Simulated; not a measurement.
## Bilayer T-CdBr2: surface electronic structure

Aim: the bands that angle-resolved photoemission would see on bilayer T-CdBr2, and the vacuum level.

Calculated with an electronic-structure code; DFT, PBEsol, plane-wave PAW, default files, scalar-relativistic, in the first sound run; inputs show where later runs differ.

**1. Starting point**

The cell holds 6 atoms: 4 Br and 2 Cd. Cell: a = 3.950 Å, b = 3.950 Å, c = 24.335 Å, α = 90.0°, β = 90.0°, γ = 120.0°. It derives from CdBr2. How the cell was made: sheets cut from a layered crystal; 2 sheets. Regions: L1, 1 atom (1 Br); L2, 1 atom (1 Cd); L3, 1 atom (1 Br); rest, 3 atoms (2 Br and 1 Cd). Vacuum lies along c.

Coordinates:

```cif
data_structure
_symmetry_space_group_name_H-M 'P 1'
_symmetry_Int_Tables_number 1
_cell_length_a 3.9500
_cell_length_b 3.9500
_cell_length_c 24.3350
_cell_angle_alpha 90.000
_cell_angle_beta 90.000
_cell_angle_gamma 120.000
_cell_volume 328.82
loop_
_atom_site_label
_atom_site_type_symbol
_atom_site_fract_x
_atom_site_fract_y
_atom_site_fract_z
_atom_site_occupancy
Br1 Br 0.00000 0.00000 0.69180 1
Cd2 Cd 0.33333 0.66667 0.62787 1
Br3 Br 0.66667 0.33333 0.56393 1
Br4 Br 0.33333 0.66667 0.43607 1
Cd5 Cd 0.66667 0.33333 0.37213 1
Br6 Br 0.00000 0.00000 0.30820 1
```

**2. Relaxation**

Levels and vacuum steps follow bond lengths, so the atoms are relaxed first. A dispersion term is on, which sets the spacing of the sheets.

Contents of input.yaml:

```yaml
crystal:
  lattice:
    - [3.95, 0.0, 0.0]
    - [-1.975, 3.420800345, 0.0]
    - [0.0, 0.0, 24.335]
  atoms:
    - { symbol: Br, position: [0.0, 0.0, 0.691801931] }
    - { symbol: Cd, position: [0.333333333, 0.666666667, 0.627867954] }
    - { symbol: Br, position: [0.666666667, 0.333333333, 0.563933977] }
    - { symbol: Br, position: [0.333333333, 0.666666667, 0.436066023] }
    - { symbol: Cd, position: [0.666666667, 0.333333333, 0.372132046] }
    - { symbol: Br, position: [0.0, 0.0, 0.308198069] }
kpoints:
  mp_grid: { grid: [6, 6, 1] }
scf:
  occupations: { method: fermi_dirac, width: 0.02 }
  n_extra_bands: 8
hamiltonian:
  xc: pbesol
  pseudopotentials: { kind: paw }
  dispersion: d3bj
output:
  forces: true
  write_potential: true
  volumetric_format: []
relax:
  f_tol: 0.03
  max_steps: 45
```

The run is started by

```
$ dft run input.yaml --threads 4 --pin off --max-ram 12288MiB --backend cpu --events-out ev --progress --plain --runs-dir out
```

Numbers of over 12 decimals in the logs are rounded to 6 here.

What it wrote:

```text
scf.n_extra_bands = 8 over 34 filled bands (N_el = 68.0): the run solves 42 bands
Engine: dft, aarch64-unknown-linux-gnu
Pseudopotentials: kind: paw
Pseudopotential: Br, paw, valence charge 7, recommended cutoff 420 eV (normal), Br.paw
Pseudopotential: Cd, paw, valence charge 20, recommended cutoff 420 eV (normal), Cd.paw
Functional definition: PBEsol
  exchange = pbesol_x
  correlation = pbesol_c
Crystal: 6 atoms, lattice volume = 328.818 Å³
Basis set: ecut = 420 eV, 6537 PW (Γ), exchange–correlation on 54×54×360 points (8 copies of the dense FFT grid, shifted against one another)
Bands: 42, of which v1, the nominal top of the filled ones, is band 34 counted from 1 (33 counted from 0)
Symmetry: 12 space group operations
Space group: P-3m1 (ITA 164), of the structure as read, at distance tolerance 6.9e-5 Å
k-points: 7 of 36
Non-local potential: Br, projectors of the file, l = 0: 2, l = 1: 2, l = 2: 2
Non-local potential: Cd, projectors of the file, l = 0: 3, l = 1: 2, l = 2: 2, l = 3: 1
PAW form: soft (Blöchl's): semilocal exchange-correlation on the pseudo side does not see the compensation charge
PAW frozen core: Br, regenerated for the run's functional, and the local potential with it (the file was generated under x = pbe(κ = 0.804, μ = 0.219515), c = pbe(β = 0.066725))
PAW frozen core: Cd, regenerated for the run's functional, and the local potential with it (the file was generated under x = pbe(κ = 0.804, μ = 0.219515), c = pbe(β = 0.066725))
PAW one-centre angular grid: Br, 110 points (default); XC on 64 Gauss nodes
PAW one-centre angular grid: Cd, 590 points (default); XC on 64 Gauss nodes
Initial density: superposition of atomic densities (neutral atoms: chi_scale 0, normalization atom), corrected by the library's trained network
Initial wavefunctions: pseudopotential atomic-orbital guess
Functional: x = pbesol(κ = 0.804, μ = 0.123457), c = pbesol(β = 0.046)
SCF iter   1: F=—  HF=-27320.357582 eV  |F-HF|=—  |Δ(HF+E_count)|=         —  Δρ=2.52e-3  dr2=2.25e-2  ethr=1.77e-3  ⟨swp⟩=14.9  Hψ=1708  notcnv=0
preconditioner: auto → Resta (q_TF=auto, 2.098 Å⁻¹)  ε∞=2.5  [insulator: Δε(μ)=3.048 eV  Ē_g=11.914 eV  σ=0.020 eV  W_gap=1.00  n_scr=58 (ndim 8)  ℏωp=14.8 eV  f_vac=0.498  D(μ)=0.00/eV (n_scr^D=0)  ε∞_Penn≈2.5  vacuum switching on, ρ_ref=1.0e-2 e/Å³]
SCF iter   2: F=—  HF=-27320.356525 eV  |F-HF|=—  |Δ(HF+E_count)|=   1.06e-3  Δρ=9.68e-4  dr2=4.14e-3  ethr=3.31e-5  ⟨swp⟩=3.3  Hψ=665  notcnv=0  defer=25
SCF iter   3: F=—  HF=-27320.355969 eV  |F-HF|=—  |Δ(HF+E_count)|=   5.56e-4  Δρ=3.29e-4  dr2=3.61e-4  ethr=6.09e-6  ⟨swp⟩=2.1  Hψ=404  notcnv=0  defer=25
SCF iter   4: F=—  HF=-27320.355947 eV  |F-HF|=—  |Δ(HF+E_count)|=   2.22e-5  Δρ=1.21e-4  dr2=3.28e-5  ethr=5.30e-7  ⟨swp⟩=2.3  Hψ=465  notcnv=0  defer=25
iter 5 did not close the SCF: its close was put off for the readings that it lacked (scf_convergence_deferred on its scf_iter line)
SCF iter   5: F=-27320.355969 eV  HF=-27320.355968 eV  |F-HF|=1.36e-6  |Δ(HF+E_count)|=   2.13e-5  Δρ=2.52e-5  dr2=3.14e-6  ethr=4.82e-8  ⟨swp⟩=2.1  Hψ=399  notcnv=0  defer=25
SCF iter   6: F=-27320.355970 eV  HF=-27320.355970 eV  |F-HF|=1.59e-7  |Δ(HF+E_count)|=   1.77e-6  Δρ=5.56e-6  dr2=1.14e-7  ethr=4.62e-9  ⟨swp⟩=9.0  Hψ=2354  notcnv=0
SCF 1 converged in 6 iterations: F = -27320.355970 eV  dr2 = 1.14e-7
  greatest PAW one-centre occupation: 1.000 electrons in one spin orbital (limit 2), on the Cd atom at site 4 (counted from 0), in its partial waves of l = 0
relax step   1: F+E_penalty+E_count = -27320.35596999 eV  Δ(F+E_penalty+E_count) = +0.000e0 eV  max|allowed force component| = 4.121e-2 eV/Å  Δτ_max = 0.0000 Å  (6 SCF iters, dr2 threshold 2.25e-5 eV, accepted)
Initial density: handed on by an earlier stage of this run
Initial wavefunctions: those handed on with the density
iter 1 solved again at ethr=1.11e-4 eV; its pass at ethr=3.10e-3 eV (dr2=7.54e-2 eV) is discarded
SCF iter   1: F=—  HF=-27320.352937 eV  |F-HF|=—  |Δ(HF+E_count)|=         —  Δρ=5.48e-3  dr2=7.31e-2  ethr=1.11e-4  ⟨swp⟩=2.0  Hψ=1473  notcnv=0  defer=23
preconditioner: auto → Resta (q_TF=auto, 2.098 Å⁻¹)  ε∞=2.5  [insulator: Δε(μ)=2.986 eV  Ē_g=11.951 eV  σ=0.020 eV  W_gap=1.00  n_scr=58 (ndim 8)  ℏωp=14.8 eV  f_vac=0.511  D(μ)=0.00/eV (n_scr^D=0)  ε∞_Penn≈2.5  vacuum switching on, ρ_ref=1.0e-2 e/Å³]
SCF iter   2: F=—  HF=-27320.345979 eV  |F-HF|=—  |Δ(HF+E_count)|=   6.96e-3  Δρ=3.08e-3  dr2=2.34e-2  ethr=1.07e-4  ⟨swp⟩=2.0  Hψ=302  notcnv=0  defer=23
SCF iter   3: F=—  HF=-27320.346284 eV  |F-HF|=—  |Δ(HF+E_count)|=   3.04e-4  Δρ=4.29e-4  dr2=8.23e-4  ethr=3.45e-5  ⟨swp⟩=2.0  Hψ=456  notcnv=0  defer=24
SCF iter   4: F=—  HF=-27320.346030 eV  |F-HF|=—  |Δ(HF+E_count)|=   2.53e-4  Δρ=1.40e-4  dr2=9.04e-5  ethr=1.21e-6  ⟨swp⟩=2.6  Hψ=457  notcnv=0  defer=24
SCF iter   5: F=—  HF=-27320.346076 eV  |F-HF|=—  |Δ(HF+E_count)|=   4.54e-5  Δρ=4.51e-5  dr2=1.80e-5  ethr=1.33e-7  ⟨swp⟩=2.1  Hψ=447  notcnv=0  defer=24
SCF iter   6: F=—  HF=-27320.346071 eV  |F-HF|=—  |Δ(HF+E_count)|=   5.02e-6  Δρ=1.74e-5  dr2=2.76e-6  ethr=2.65e-8  ⟨swp⟩=2.1  Hψ=412  notcnv=0  defer=24
SCF iter   7: F=-27320.346070 eV  HF=-27320.346070 eV  |F-HF|=3.03e-9  |Δ(HF+E_count)|=   6.14e-7  Δρ=3.65e-6  dr2=4.42e-8  ethr=1.47e-10  ⟨swp⟩=9.6  Hψ=2381  notcnv=0
SCF 2 converged in 7 iterations: F = -27320.346070 eV  dr2 = 4.42e-8
relax step   2: F+E_penalty+E_count = -27320.34606994 eV  Δ(F+E_penalty+E_count) = +9.900e-3 eV  max|allowed force component| = 1.757e-1 eV/Å  Δτ_max = 0.1937 Å  (7 SCF iters, rejected (line search))
SCF iter   1: F=—  HF=-27320.360186 eV  |F-HF|=—  |Δ(HF+E_count)|=         —  Δρ=3.33e-3  dr2=2.60e-2  ethr=3.93e-4  ⟨swp⟩=6.9  Hψ=981  notcnv=0  defer=14
preconditioner: auto → Resta (q_TF=auto, 2.098 Å⁻¹)  ε∞=2.5  [insulator: Δε(μ)=3.112 eV  Ē_g=11.997 eV  σ=0.020 eV  W_gap=1.00  n_scr=58 (ndim 8)  ℏωp=14.8 eV  f_vac=0.504  D(μ)=0.00/eV (n_scr^D=0)  ε∞_Penn≈2.5  vacuum switching on, ρ_ref=1.0e-2 e/Å³]
SCF iter   2: F=—  HF=-27320.357595 eV  |F-HF|=—  |Δ(HF+E_count)|=   2.59e-3  Δρ=1.85e-3  dr2=7.55e-3  ethr=3.82e-5  ⟨swp⟩=2.0  Hψ=522  notcnv=0  defer=24
SCF iter   3: F=—  HF=-27320.357383 eV  |F-HF|=—  |Δ(HF+E_count)|=   2.11e-4  Δρ=2.32e-4  dr2=3.31e-4  ethr=1.11e-5  ⟨swp⟩=2.0  Hψ=447  notcnv=0  defer=24
SCF iter   4: F=—  HF=-27320.357305 eV  |F-HF|=—  |Δ(HF+E_count)|=   7.80e-5  Δρ=7.84e-5  dr2=1.21e-5  ethr=4.87e-7  ⟨swp⟩=2.0  Hψ=434  notcnv=0  defer=24
SCF iter   5: F=—  HF=-27320.357385 eV  |F-HF|=—  |Δ(HF+E_count)|=   7.93e-5  Δρ=2.75e-5  dr2=2.80e-6  ethr=1.78e-8  ⟨swp⟩=2.7  Hψ=597  notcnv=0  defer=24
SCF iter   6: F=—  HF=-27320.357385 eV  |F-HF|=—  |Δ(HF+E_count)|=   1.38e-7  Δρ=7.40e-6  dr2=2.78e-7  ethr=4.11e-9  ⟨swp⟩=2.0  Hψ=423  notcnv=0  defer=24
SCF iter   7: F=-27320.357385 eV  HF=-27320.357385 eV  |F-HF|=3.88e-9  |Δ(HF+E_count)|=   4.87e-8  Δρ=2.65e-6  dr2=3.35e-8  ethr=1.47e-10  ⟨swp⟩=10.1  Hψ=2080  notcnv=0
SCF 3 converged in 7 iterations: F = -27320.357385 eV  dr2 = 3.35e-8
relax step   3: F+E_penalty+E_count = -27320.35738493 eV  Δ(F+E_penalty+E_count) = -1.415e-3 eV  max|allowed force component| = 1.194e-1 eV/Å  Δτ_max = 0.0969 Å  (7 SCF iters, accepted)
SCF iter   1: F=—  HF=-27320.361361 eV  |F-HF|=—  |Δ(HF+E_count)|=         —  Δρ=3.01e-4  dr2=4.76e-4  ethr=4.77e-6  ⟨swp⟩=4.3  Hψ=771  notcnv=0  defer=24
preconditioner: auto → Resta (q_TF=auto, 2.098 Å⁻¹)  ε∞=2.5  [insulator: Δε(μ)=3.074 eV  Ē_g=11.956 eV  σ=0.020 eV  W_gap=1.00  n_scr=58 (ndim 8)  ℏωp=14.8 eV  f_vac=0.503  D(μ)=0.00/eV (n_scr^D=0)  ε∞_Penn≈2.5  vacuum switching on, ρ_ref=1.0e-2 e/Å³]
SCF iter   2: F=—  HF=-27320.361243 eV  |F-HF|=—  |Δ(HF+E_count)|=   1.18e-4  Δρ=1.50e-4  dr2=7.39e-5  ethr=7.00e-7  ⟨swp⟩=2.0  Hψ=483  notcnv=0  defer=24
SCF iter   3: F=—  HF=-27320.361255 eV  |F-HF|=—  |Δ(HF+E_count)|=   1.19e-5  Δρ=3.53e-5  dr2=5.46e-6  ethr=1.09e-7  ⟨swp⟩=2.3  Hψ=443  notcnv=0  defer=24
SCF iter   4: F=—  HF=-27320.361255 eV  |F-HF|=—  |Δ(HF+E_count)|=   5.41e-8  Δρ=1.10e-5  dr2=8.44e-7  ethr=8.03e-9  ⟨swp⟩=2.9  Hψ=437  notcnv=0  defer=24
SCF iter   5: F=—  HF=-27320.361255 eV  |F-HF|=—  |Δ(HF+E_count)|=   1.83e-9  Δρ=4.15e-6  dr2=1.06e-7  ethr=1.24e-9  ⟨swp⟩=2.6  Hψ=424  notcnv=0  defer=24
SCF iter   6: F=-27320.361255 eV  HF=-27320.361255 eV  |F-HF|=1.24e-9  |Δ(HF+E_count)|=   2.04e-8  Δρ=1.28e-6  dr2=5.55e-9  ethr=1.47e-10  ⟨swp⟩=9.7  Hψ=1971  notcnv=0
SCF 4 converged in 6 iterations: F = -27320.361255 eV  dr2 = 5.55e-9
relax step   4: F+E_penalty+E_count = -27320.36125478 eV  Δ(F+E_penalty+E_count) = -3.870e-3 eV  max|allowed force component| = 1.545e-2 eV/Å  Δτ_max = 0.0186 Å  (6 SCF iters, accepted)
NSCF: frozen V_eff on 7 k-points
the band table was solved once a step of the walk had ended and its energy, with any forces and stress, was formed, with the checks that follow a solve (1669 applications of the Hamiltonian). They found nothing against the state; the energy, forces and stress were not computed again (output.eigenvalues in the input reference)
SCF converged after 6 iterations
Free energy (F): -27320.361255 eV
Harris-Foulkes:  -27320.361255 eV  (|F-HF|=1.24e-9)
Internal energy: -27320.361255 eV  (E = F + TS)
E sigma→0 (E₀):  -27320.361255 eV
Fermi energy:    0.344921 eV
--- Per-component energies (eV) ---
  E_band       = -1503.827311
  E_kinetic    = 1542.931340
  E_local      = -46558.736671  (includes V_loc(G=0)·N_el)
  E_nonlocal   = 358.910696
  E_hartree    = 22569.522205
  E_xc         = -1395.140230
  E_vxc        = -855.010093  (∫ρ·V_xc dr)
  E_paw        = -16842.509625  (= ΣΔE_a)
  E_vpaw       = -1130.967718  (= ΣTr[D̂ρ^β])
  E_aug_tail   = 0.000023  (compensation charges beyond the density's cutoff)
  E_ewald      = 13004.848575
  E_disp       = -1.240569  (pairwise vdW)
  E_core_change = 1.053001  (= ΣΔE_core)
  E_smearing   = -0.000000  (= −TS)
  E_closure    = -0.000000  (closes the sum)
  Σ components = -27320.361255   (vs F -27320.361255, Δ=0.00e0)
--- Forces (eV/Å), atoms counted from 1 ---
  atom   1  Br     0.00000000    -0.00000000     0.01142002
  atom   2  Cd    -0.00000000    -0.00000000    -0.00163820
  atom   3  Br     0.00000000     0.00000000    -0.01545395
  atom   4  Br    -0.00000000    -0.00000000     0.01545395
  atom   5  Cd     0.00000000     0.00000000     0.00163820
  atom   6  Br     0.00000000     0.00000000    -0.01142002
  max |Σ_I F_I| component: 1.85e-17 eV/Å
--- Band table (eV; the first three rows and the last of 7) ---
  k-point 0: bands = [... 30 lower, -1.2896, -1.2896, -1.2085, -1.2085, 1.8625, 2.5942, 4.0017, 4.0434, ... 4 higher]
  k-point 1: bands = [... 30 lower, -1.8601, -1.4317, -1.3432, -1.2226, 2.6988, 3.0364, 4.7802, 4.9651, ... 4 higher]
  k-point 2: bands = [... 30 lower, -1.8917, -1.4419, -1.3642, -1.2682, 2.7697, 3.0284, 4.6523, 5.1630, ... 4 higher]
  k-point 6: bands = [... 30 lower, -1.8285, -1.7066, -1.7066, -1.5917, 3.2761, 3.2761, 5.8122, 6.1801, ... 4 higher]
--- Relaxed structure (4 steps of the walk, 3 accepted, 0 SCFs on fresh bases) ---
  F+E_penalty+E_count = -27320.36125478 eV   max|allowed force component| = 1.545e-2 eV/Å
  atoms:
    - { symbol: Br, position: [0, 0, 0.688311] }
    - { symbol: Cd, position: [0.333333, 0.666667, 0.624433] }
    - { symbol: Br, position: [0.666667, 0.333333, 0.560950] }
    - { symbol: Br, position: [0.333333, 0.666667, 0.439050] }
    - { symbol: Cd, position: [0.666667, 0.333333, 0.375567] }
    - { symbol: Br, position: [0, 0, 0.311689] }
```

Elapsed: 6.2 s, on 4 threads of Arm Neoverse V1, shared host; peak memory 0.65 GiB.

Step by step:

```csv
step,energy less that of the first step (eV),largest force component (eV/Å)
1,0.0000,0.0412
2,0.0099,0.1757
3,-0.0014,0.1194
4,-0.0053,0.0155
```

Relaxation step 2 was tried and not accepted.

The run keeps the 12 symmetry operations that it works with, so distortions that break them were not tested.

The atoms that moved most (Å):

```csv
atom,dx,dy,dz,length
Br1,0.000,0.000,-0.085,0.085
Br6,0.000,0.000,0.085,0.085
Cd5,0.000,0.000,0.084,0.084
Cd2,0.000,0.000,-0.084,0.084
Br3,0.000,0.000,-0.073,0.073
Br4,0.000,0.000,0.073,0.073
```

The relaxed structure:

```xyz
6
Lattice="3.9500 0.0000 0.0000 -1.9750 3.4208 0.0000 0.0000 0.0000 24.3350" Properties=species:S:1:pos:R:3
Br    0.0000    0.0000   16.7500
Cd    0.0000    2.2805   15.1956
Br    1.9750    1.1403   13.6507
Br    0.0000    2.2805   10.6843
Cd    1.9750    1.1403    9.1394
Br    0.0000    0.0000    7.5850
```

This step gave:

| Property | Result |
| --- | --- |
| free energy | -27320.3613 eV |
| Fermi energy | 0.3449 eV |
| symmetry operations | 12 |
| gap on the k-mesh | 3.071 eV |
| ionisation potential, upper face | 7.139 eV |
| upper vacuum level less the lowest empty level (Kohn–Sham affinity) | 4.068 eV |
| ionisation potential, lower face | 7.139 eV |

The relaxation ends 0.9 meV an atom lower, with a largest force component of 0.015 eV/Å.

**3. Layer-resolved bands, DOS and potential**

The main run: bands along the zone's path, each state's share in the top and middle regions, the DOS and the planar potential.

Contents of input.yaml:

```yaml
crystal:
  lattice:
    - [3.95, 0.0, 0.0]
    - [-1.975, 3.420800345, 0.0]
    - [0.0, 0.0, 24.335]
  atoms:
    - { symbol: Br, position: [0.0, 0.0, 0.6883105227] }
    - { symbol: Cd, position: [0.3333333333, 0.6666666667, 0.6244334395] }
    - { symbol: Br, position: [0.6666666667, 0.3333333333, 0.5609501443] }
    - { symbol: Br, position: [0.3333333333, 0.6666666667, 0.4390498557] }
    - { symbol: Cd, position: [0.6666666667, 0.3333333333, 0.3755665605] }
    - { symbol: Br, position: [0.0, 0.0, 0.3116894773] }
kpoints:
  mp_grid: { grid: [12, 12, 1] }
scf:
  occupations: { method: fermi_dirac, width: 0.02 }
  n_extra_bands: 11
hamiltonian:
  xc: pbesol
  pseudopotentials: { kind: paw }
output:
  forces: true
  write_potential: true
  volumetric_format: []
  efg: { contact_densities: true }
  dos:
    projected: true
    de: 0.05
    e_range: [-30, 12]
    method: { smearing: { sigma: 0.12, scheme: gaussian } }
  eigenstates:
    kpoints:
      - [0.33333333, 0.33333333, 0.0]
      - [0.31666667, 0.31666667, 0.0]
      - [0.3, 0.3, 0.0]
      - [0.28333333, 0.28333333, 0.0]
      - [0.26666667, 0.26666667, 0.0]
      - [0.25, 0.25, 0.0]
      # [... 40 more points ...]
      - [0.36666667, 0.26666667, 0.0]
      - [0.35, 0.3, 0.0]
    e_range: [-8.0, 6.0]
    unfold:
      supercell_matrix: [[1, 0, 0], [0, 1, 0], [0, 0, 1]]
      layers:
        axis: 3
        edges: [0.147317, 0.407308, 0.407408, 0.592591, 0.592691, 0.852682]
```

What it wrote:

```text
[...]
Cd: output.efg is read without spin–orbit coupling, which moves field gradients at and beside such atoms by some per cent and up to a factor of two; PAW files take it under magnetization.noncollinear and magnetization.spin_orbit
[...]
Crystal: 6 atoms, lattice volume = 328.818 Å³
Basis set: ecut = 420 eV, 6537 PW (Γ), exchange–correlation on 54×54×360 points (8 copies of the dense FFT grid, shifted against one another)
Bands: 45, of which v1, the nominal top of the filled ones, is band 34 counted from 1 (33 counted from 0)
Symmetry: 12 space group operations
[...]
k-points: 19 of 144
[...]
SCF iter   1: F=—  HF=-27319.123326 eV  |F-HF|=—  |Δ(HF+E_count)|=         —  Δρ=2.51e-3  dr2=2.14e-2  ethr=1.77e-3  ⟨swp⟩=12.1  Hψ=4835  notcnv=0  defer=14
[...]
SCF iter   8: F=-27319.121778 eV  HF=-27319.121778 eV  |F-HF|=7.89e-10  |Δ(HF+E_count)|=   2.58e-8  Δρ=9.43e-7  dr2=5.40e-9  ethr=1.47e-10  ⟨swp⟩=11.7  Hψ=5816  notcnv=0
SCF 1 converged in 8 iterations: F = -27319.121778 eV  dr2 = 5.40e-9
[...]
NSCF: frozen V_eff on 48 k-points
WARN: The output density's exchange-correlation potential varies sharply where the density is thin. Do not read a vacuum level from v_tot or v_xc, or from such a field of the output density. On a cell that repeats whose density bears no net charge and no dipole along the vacuum's axis use v_es (v_loc + v_h of the components); under efield.dipole_correction with no amplitude use v_es + v_field, which holds any externa [...]
SCF converged after 8 iterations
Free energy (F): -27319.121778 eV
[...]
Internal energy: -27319.121778 eV  (E = F + TS)
E sigma→0 (E₀):  -27319.121778 eV
Fermi energy:    0.353279 eV
[...]
--- Forces (eV/Å), atoms counted from 1 ---
  atom   1  Br    -0.00000000    -0.00000000     0.06144970
  atom   2  Cd    -0.00000000    -0.00000000     0.04920308
  atom   3  Br     0.00000000     0.00000000     0.00974531
  atom   4  Br     0.00000000    -0.00000000    -0.00974531
  atom   5  Cd     0.00000000     0.00000000    -0.04920308
  atom   6  Br    -0.00000000     0.00000000    -0.06144970
  max |Σ_I F_I| component: 2.08e-17 eV/Å
--- PAW observables at the nuclei: V_zz in 10²¹ V/m², potentials from the cell's mean, atoms counted from 1 ---
  atom   1  Br V_zz =    -4.837038   η = 0.0000   by run symmetry: allowed
            electrostatic potential = -4901.180640 V   contact ρ = 292716.815116 e/Å³
  atom   2  Cd V_zz =    +0.852078   η = 0.0000   by run symmetry: allowed
            electrostatic potential = -7696.592146 V   contact ρ = 1034351.330090 e/Å³
  atom   3  Br V_zz =    -4.830636   η = 0.0000   by run symmetry: allowed
            electrostatic potential = -4901.138451 V   contact ρ = 292717.575331 e/Å³
  atom   4  Br V_zz =    -4.830636   η = 0.0000   by run symmetry: allowed
            electrostatic potential = -4901.138451 V   contact ρ = 292717.575331 e/Å³
  atom   5  Cd V_zz =    +0.852078   η = 0.0000   by run symmetry: allowed
            electrostatic potential = -7696.592146 V   contact ρ = 1034351.330090 e/Å³
  atom   6  Br V_zz =    -4.837038   η = 0.0000   by run symmetry: allowed
            electrostatic potential = -4901.180640 V   contact ρ = 292716.815116 e/Å³
--- Band table (eV; the first three rows and the last of 19) ---
  k-point 0: bands = [... 30 lower, -1.2901, -1.2901, -1.2090, -1.2090, 1.8622, 2.5939, 4.0014, 4.0431, ... 7 higher]
  k-point 1: bands = [... 30 lower, -1.4688, -1.3892, -1.3046, -1.2115, 2.1393, 2.7542, 4.2836, 4.3424, ... 7 higher]
  k-point 2: bands = [... 30 lower, -1.8605, -1.4321, -1.3436, -1.2231, 2.6985, 3.0361, 4.7799, 4.9649, ... 7 higher]
  k-point 18: bands = [... 30 lower, -1.8289, -1.7070, -1.7070, -1.5921, 3.2759, 3.2759, 5.8120, 6.1799, ... 7 higher]
```

Run time: 15 s. Hardware: 4 threads; peak memory 0.86 GiB.

This step gave:

| Property | Result |
| --- | --- |
| free energy | -27319.1218 eV |
| Fermi energy | 0.3533 eV |
| zero of energy | valence-band maximum |
| share of occupied states in no projected shell | 0.008 of the occupied states in the window |

(Continued in part 2 of 3.)

[Logs are printed without paths, hosts, clocks, repeated set-up lines and the standing remarks that a program may print on its own settings, such as how far it seeks lower states.]

[Hosts, paths, dates, database ids (printed as entryN), source tags and the programs' standing remarks are cut or masked in the printed files.]

[Maps of the electrostatic potential energy from the program leave out the sawtooth potential of an applied field or a dipole correction, so their vacuum need not be flat; work functions include it.]
